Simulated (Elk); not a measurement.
**Which kernel shows the exciton? All-electron spectra of Ca3BiN (Pm-3m)**

Can a cheap TDDFT kernel stand in for the Bethe-Salpeter equation in Ca3BiN (Pm-3m)?

Method: PBEsol with a scissors shift, linear response and BSE, all-electron APW+lo, in Elk 11.2.3 (patched build).

Report form: the programs' logs are mostly left out.

## 1. Set-up

It takes space group Pm-3m (No. 221, cubic). Conventional cell: a = 4.888 Å, b = 4.888 Å, c = 4.888 Å, α = 90.00°, β = 90.00°, γ = 90.00°. Ca has 2 N at 2.44 Å nearest. Nearest to Bi lie 12 Ca at 3.46 Å. Nearest to N lie 6 Ca at 2.44 Å. Farther neighbours and most contacts between anions are not listed.

The cell and positions come from the Crystallography Open Database and are kept as given unless a step says otherwise. Spin-orbit coupling is left out unless a step names it.

## 2. Ground state

The input, elk.in:

```
tasks
  0

xctype
  22

rgkmax
  8.5

gmaxvr
  18.0

lmaxapw
  10

lmaxo
  8

nxlo
  2

lorbcnd
  .true.

autolinengy
  .true.

tshift
  .false.

ngridk
  4 4 4

swidth
  0.0005

maxscl
  80

sppath
  './'

avec
  9.2377371876 0.0000000000 0.0000000000
  0.0000000000 9.2377371876 0.0000000000
  0.0000000000 0.0000000000 9.2377371876

atoms
  3
  'Ca.in'
  3
  0.0000000000 0.5000000000 0.5000000000
  0.5000000000 0.0000000000 0.5000000000
  0.5000000000 0.5000000000 0.0000000000
  'Bi.in'
  1
  0.0000000000 0.0000000000 0.0000000000
  'N.in'
  1
  0.5000000000 0.5000000000 0.5000000000
```

Command:

```bash
OMP_NUM_THREADS=4 elk > log
```

It took 51 s on 4 threads of Arm Neoverse V1, shared host; peak memory 0.46 GiB; 2.6 min of CPU time.

Gap 0.35 eV, least direct gap 0.35 eV on this mesh.

## 3. TB09 potential

The TB09 potential is fitted to give wider gaps than a GGA at the cost of a density functional; the difference of the two least direct gaps sets the scissors shift.

Changes to elk.in since step 2:

```diff
@@ -4,3 +4,3 @@
 xctype
-  22
+  100 208 12
 
@@ -18,9 +18,3 @@
 
-nxlo
-  2
-
 lorbcnd
-  .true.
-
-autolinengy
   .true.
@@ -37,3 +31,12 @@
 maxscl
-  80
+  35
+
+mixtype
+  3
+
+epspot
+  1.e-5
+
+epsengy
+  1.0
```

Command:

```bash
OMP_NUM_THREADS=4 elk > log
```

It took 2.8 min on 4 threads; peak memory 0.59 GiB.

Gap 1.03 eV, least direct gap 1.03 eV on this mesh. The potential's own target was not met, but the gap had settled. The shift taken is 0.689 eV.

## 4. Shifted mesh for spectra

Spectra converge faster on a mesh shifted off the symmetry points, so the states are solved again there.

Changes to elk.in since step 3:

```diff
@@ -4,3 +4,3 @@
 xctype
-  100 208 12
+  22
 
@@ -18,3 +18,9 @@
 
+nxlo
+  2
+
 lorbcnd
+  .true.
+
+autolinengy
   .true.
@@ -31,12 +37,9 @@
 maxscl
-  35
+  80
 
-mixtype
-  3
+vkloff
+  0.05 0.15 0.25
 
-epspot
-  1.e-5
-
-epsengy
-  1.0
+nempty
+  10
```

Command:

```bash
OMP_NUM_THREADS=4 elk > log
```

It took 3.8 min on 4 threads; peak memory 0.55 GiB; 14 min of CPU time.

Gap 0.54 eV, least direct gap 0.54 eV on this mesh.

## 5. Independent particles

The simplest spectrum: a sum over transitions, no local fields.

Changes to elk.in since step 4:

```diff
@@ -1,3 +1,4 @@
 tasks
-  0
+  120
+  121
 
@@ -33,8 +34,2 @@
 
-swidth
-  0.0005
-
-maxscl
-  80
-
 vkloff
@@ -44,2 +39,20 @@
   10
+
+swidth
+  0.00551
+
+scissor
+  0.02531
+
+gmaxrf
+  2.5
+
+wplot
+  200 100 0
+  0.0 0.3688
+
+optcomp
+  1 1
+  2 2
+  3 3
```

Command:

```bash
OMP_NUM_THREADS=4 elk > log
```

The job ended after 8.1 s (4 threads; peak memory 0.37 GiB; 30 s of CPU time).

ε(0) = 12.20, tallest peak 14.9 at 4.82 eV.

## 6. RPA with local fields

Local fields come in through the Hartree kernel.

Changes to elk.in since step 5:

```diff
@@ -1,4 +1,3 @@
 tasks
-  120
-  121
+  320
 
@@ -47,3 +46,3 @@
 gmaxrf
-  2.5
+  1.5
 
@@ -57,2 +56,5 @@
   3 3
+
+fxctype
+  1
```

Command:

```bash
OMP_NUM_THREADS=4 elk > log
```

Elapsed: 68 s, on 4 threads; peak memory 0.41 GiB.

ε(0) = 11.30, tallest peak 12.8 at 5.02 eV.

## 7. Bootstrap kernel

The bootstrap kernel is long-ranged and tied to the screening, and can bind an exciton.

Changes to elk.in since step 6:

```diff
@@ -58,3 +58,3 @@
 fxctype
-  1
+  210
```

Command:

```bash
OMP_NUM_THREADS=4 elk > log
```

The job ended after 68 s (4 threads; peak memory 0.41 GiB; 4.4 min of CPU time).

ε(0) = 12.09, tallest peak 12.5 at 4.97 eV.

## 8. Adiabatic LDA kernel

A local kernel lacks the 1/q² term that binds excitons in a solid.

Changes to elk.in since step 7:

```diff
@@ -58,3 +58,3 @@
 fxctype
-  210
+  3
```

Command:

```bash
OMP_NUM_THREADS=4 elk > log
```

Run time: 76 s. Hardware: 4 threads; peak memory 0.41 GiB; 4.5 min of CPU time.

ε(0) = 11.44, tallest peak 13.0 at 4.97 eV.

## 9. Inverse dielectric matrix

The static inverse dielectric matrix screens the electron-hole attraction in the next steps.

Changes to elk.in since step 8:

```diff
@@ -1,3 +1,3 @@
 tasks
-  320
+  180
 
@@ -46,3 +46,3 @@
 gmaxrf
-  1.5
+  2.5
 
@@ -56,5 +56,2 @@
   3 3
-
-fxctype
-  3
```

Command:

```bash
OMP_NUM_THREADS=4 elk > log
```

It took 38 min on 4 threads; peak memory 0.42 GiB.

## 10. BSE

Light makes an electron and a hole together. The Bethe-Salpeter equation adds their screened attraction and their exchange, in a window of bands around the gap.

Changes to elk.in since step 9:

```diff
@@ -1,3 +1,5 @@
 tasks
-  180
+  185
+  186
+  187
 
@@ -57,2 +59,8 @@
 
+nvbse
+  4
+
+ncbse
+  4
+
 sppath
```

Command:

```bash
OMP_NUM_THREADS=4 elk > log
```

It took 5.6 min on 4 threads; peak memory 0.44 GiB; 25 min of CPU time.

ε(0) = 10.94, tallest peak 12.4 at 3.16 eV; lowest state 1.064 eV.

The ε₂, BSE has structure finer than the step of the table below, so its rows give means over 0.25 eV, whole bins alone (the curve runs from 0 to 9.99 eV). Peaks (eV: height): 1.104: 8.60, 3.161: 12.4.

Broadening 0.15 eV; scissors 0.69 eV from TB09; shifted mesh; transition window only; mean of xx, yy and zz. Limits: finite bands, cutoff and mesh; exciton not shown settled in the k mesh. ε₂, BSE against photon energy; means over each step:

photon energy (eV), ε₂, BSE and a bar:
```
     0.25        0.3 #
     0.50        0.7 ##
     0.75        2.0 #####
     1.00        6.7 ################
     1.25        6.1 ###############
     1.50        4.3 ###########
     1.75        7.2 ##################
     2.00        8.6 #####################
     2.25        8.5 #####################
     2.50        8.9 ######################
     2.75        9.9 #########################
     3.00       11.2 ############################
     3.25       12.1 ##############################
     3.50       10.8 ###########################
     3.75       10.3 ##########################
     4.00        9.2 #######################
     4.25        9.6 ########################
     4.50        8.5 #####################
     4.75        7.7 ###################
     5.00        4.7 ############
     5.25        2.2 #####
     5.50        1.1 ###
     5.75        0.7 ##
     6.00        0.5 #
     6.25        0.3 #
     6.50        0.2 
     6.75        0.2 
     7.00        0.1 
     7.25        0.1 
     7.50        0.1 
     7.75        0.1 
     8.00        0.1 
     8.25        0.1 
     8.50        0.1 
     8.75        0.1 
     9.00        0.0 
     9.25        0.0 
     9.50        0.0 
     9.75        0.0
```

## 11. BSE, triplet (no exchange term)

Changes to elk.in since step 10:

```diff
@@ -65,2 +65,5 @@
 
+hxbse
+  .false.
+
 sppath
```

Command:

```bash
OMP_NUM_THREADS=4 elk > log
```

It took 4.6 min on 4 threads; peak memory 0.42 GiB; 19 min of CPU time.

The lowest triplet lies at 1.054 eV; without spin-orbit coupling triplets are dark, so no spectrum is read.

## 12. BSE, no direct term

Changes to elk.in since step 11:

```diff
@@ -65,3 +65,3 @@
 
-hxbse
+hdbse
   .false.
```

Command:

```bash
OMP_NUM_THREADS=4 elk > log
```

The job ended after 65 s (4 threads; peak memory 0.44 GiB).

ε(0) = 9.25, tallest peak 12.9 at 5.07 eV; lowest state 1.237 eV.

## 13. BSE, fewer transitions

Changes to elk.in since step 12:

```diff
@@ -60,9 +60,6 @@
 nvbse
-  4
+  3
 
 ncbse
-  4
-
-hdbse
-  .false.
+  3
```

Command:

```bash
OMP_NUM_THREADS=4 elk > log
```

The job ended after 4 min (4 threads; peak memory 0.42 GiB; 18 min of CPU time).

ε(0) = 9.57, tallest peak 10.3 at 3.16 eV; lowest state 1.064 eV.

## 14. BSE, beyond Tamm-Dancoff

Changes to elk.in since step 13:

```diff
@@ -60,6 +60,9 @@
 nvbse
-  3
+  4
 
 ncbse
-  3
+  4
+
+bsefull
+  .true.
```

Command:

```bash
OMP_NUM_THREADS=4 elk > log
```

Elapsed: 10 min, on 4 threads; peak memory 0.49 GiB; 40 min of CPU time.

ε(0) = 10.95, tallest peak 12.4 at 3.16 eV; lowest state 1.064 eV.

## 15. BSE, another G cutoff than the screening file's

Changes to elk.in since step 14:

```diff
@@ -48,3 +48,3 @@
 gmaxrf
-  2.5
+  3.5
 
@@ -64,5 +64,2 @@
   4
-
-bsefull
-  .true.
```

Command:

```bash
OMP_NUM_THREADS=4 elk > log
```

Wall time 61 s (4 threads); peak memory 0.45 GiB.

The run stopped with an error after 61 s.

The program's words: Error(getcfgq): the file is not of this copy's label : EPSINV.OUT make it anew with this program Program received signal SIGSEGV: Segmentation fault - invalid memory reference.

The fault put into this input: another G cutoff than the screening file's.

## 16. The spectra together

All on the shifted 4×4×4 mesh, broadened by 0.15 eV. Times are wall times on 4 threads of Arm Neoverse V1, shared host, good to a factor of about two. BSE times leave out the screening step.

```
                          level   ε(0)  tallest peak (eV)  height  lowest state (eV)  binding (eV)     time
          independent particles  12.20               4.82    14.9                  -             -    8.1 s
          RPA with local fields  11.30               5.02    12.8                  -             -     68 s
               bootstrap kernel  12.09               4.97    12.5                  -             -     68 s
           adiabatic LDA kernel  11.44               4.97    13.0                  -             -     76 s
                            BSE  10.94               3.16    12.4              1.064         0.167  5.6 min
BSE, triplet (no exchange term)      -                  -       -              1.054         0.176  4.6 min
            BSE, no direct term   9.25               5.07    12.9              1.237        -0.006     65 s
         BSE, fewer transitions   9.57               3.16    10.3              1.064         0.167    4 min
       BSE, beyond Tamm-Dancoff  10.95               3.16    12.4              1.064         0.167   10 min
```

## 17. Results

| Item | Value |
| --- | --- |
| PBEsol gap | 0.35 eV |
| TB09 gap | 1.03 eV (loop not fully converged; the shift rests on it) |
| lowest exciton, BSE | 1.06 eV (not settled in the k mesh) |
| kernel nearest to BSE | bootstrap kernel |

Judged by the weight under ε₂ up to 1 eV above the direct gap, bootstrap kernel comes nearest to BSE (81 % of it); the others hold 75 % (independent particles), 71 % (adiabatic LDA kernel) and 70 % (RPA with local fields). BSE puts the lowest exciton at 1.06 eV, 0.17 eV under the least direct gap on this mesh; one mesh cell's Coulomb term is 0.19 eV, so the binding is not shown settled. Local fields lower ε(0) from 12.20 to 11.30. BSE gives 10.94 from its narrow window of bands, against 9.25 without the direct term. No kernel puts its tallest peak under the direct gap; smaller peaks under it are not judged by this test. The variant «triplet (no exchange term)» moves the lowest state by −0.009 eV. The variant «no direct term» moves the lowest state by +0.173 eV. The variant «fewer transitions» moves the lowest state by under 1 meV. The variant «beyond Tamm-Dancoff» moves the lowest state by under 1 meV. The mesh is coarse, so peak shapes are jagged and only trends between levels carry over. The shifted mesh breaks the symmetry, so axes that should agree can differ.

[Paths, hosts, dates, memory and timing lines, banners, echoed tables and standing remarks are left out of the program output.]

[Logs are printed without paths, hosts, clocks, repeated set-up lines and the standing remarks that a program may print on its own settings, such as how far it seeks lower states.]

[Runs of the session that timed out or met a known fault of the program may be left out.]

[Hosts, paths, dates, database ids (printed as entryN), source tags and the programs' standing remarks are cut or masked in the printed files.]
